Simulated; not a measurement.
System: FeSb (P6_3/mmc), space group P6_3/mmc.

It takes space group P6_3/mmc (No. 194, hexagonal). Conventional cell: a = 3.950 Å, b = 3.950 Å, c = 4.945 Å, α = 90.00°, β = 90.00°, γ = 120.00°. Nearest to Fe lie 2 Fe at 2.47 Å and 6 Sb at 2.59 Å. Nearest to Sb lie 6 Fe at 2.59 Å. Farther neighbours are not listed.

```xyz
4
Lattice="3.9500 0.0000 0.0000 -1.9750 3.4208 0.0000 0.0000 0.0000 4.9446" Properties=species:S:1:pos:R:3 pbc="T T T"
Fe    0.0000    0.0000    0.0000
Fe    0.0000    0.0000    2.4723
Sb    0.0000    2.2805    1.2362
Sb    1.9750    1.1403    3.7085
```

Computed with an electronic-structure code: DFT PBEsol, scalar-relativistic, plane waves, PAW. Run with cutoff 420 eV, 6×6×4 k-mesh, Gaussian occupations, smearing width 0.15 eV, collinear spin, 12×12×8 scattering mesh, 3×3×2 q-mesh, starting moments 1.33 1.33 0 0 μB. The run is spin-polarised.

Phonon-limited, linearised Boltzmann equation on a 12x12x8 mesh.

Question: Predict the resistivity against temperature.

Above the Debye range the phonon population grows as T, and so does the scattering: the resistivity is close to linear in T. The resistivity is 15.3 μΩ cm at 300 K (along x), going as T^1.0 above 200 K; 28.7 μΩ cm at 300 K (along z), going as T^1.0 above 200 K.

The resistivity by temperature; values in μΩ cm:

```tsv
temperature (K)	along x	along z
20	0.0347	0.0503
50	0.933	1.67
77	2.38	4.46
100	3.77	7.09
150	6.81	12.8
200	9.73	18.3
300	15.3	28.7
400	20.7	38.6
600	31.1	57.7
800	41.4	76.2
```

Measured cost: 7.2 min on 4 threads of Arm Neoverse V2, shared host (DFPT phonons and electron-phonon coupling, PBEsol, spin-polarised, FeSb, 4 atoms, k-mesh 6×6×4, cutoff 420 eV, q-mesh 3×3×2, dense mesh 12×12×8).

[Logs are printed without paths, hosts, clocks, repeated set-up lines and the standing remarks that a program may print on its own settings, such as how far it seeks lower states.]

[Hosts, paths, dates, database ids (printed as entryN), source tags and the programs' standing remarks are cut or masked in the printed files.]
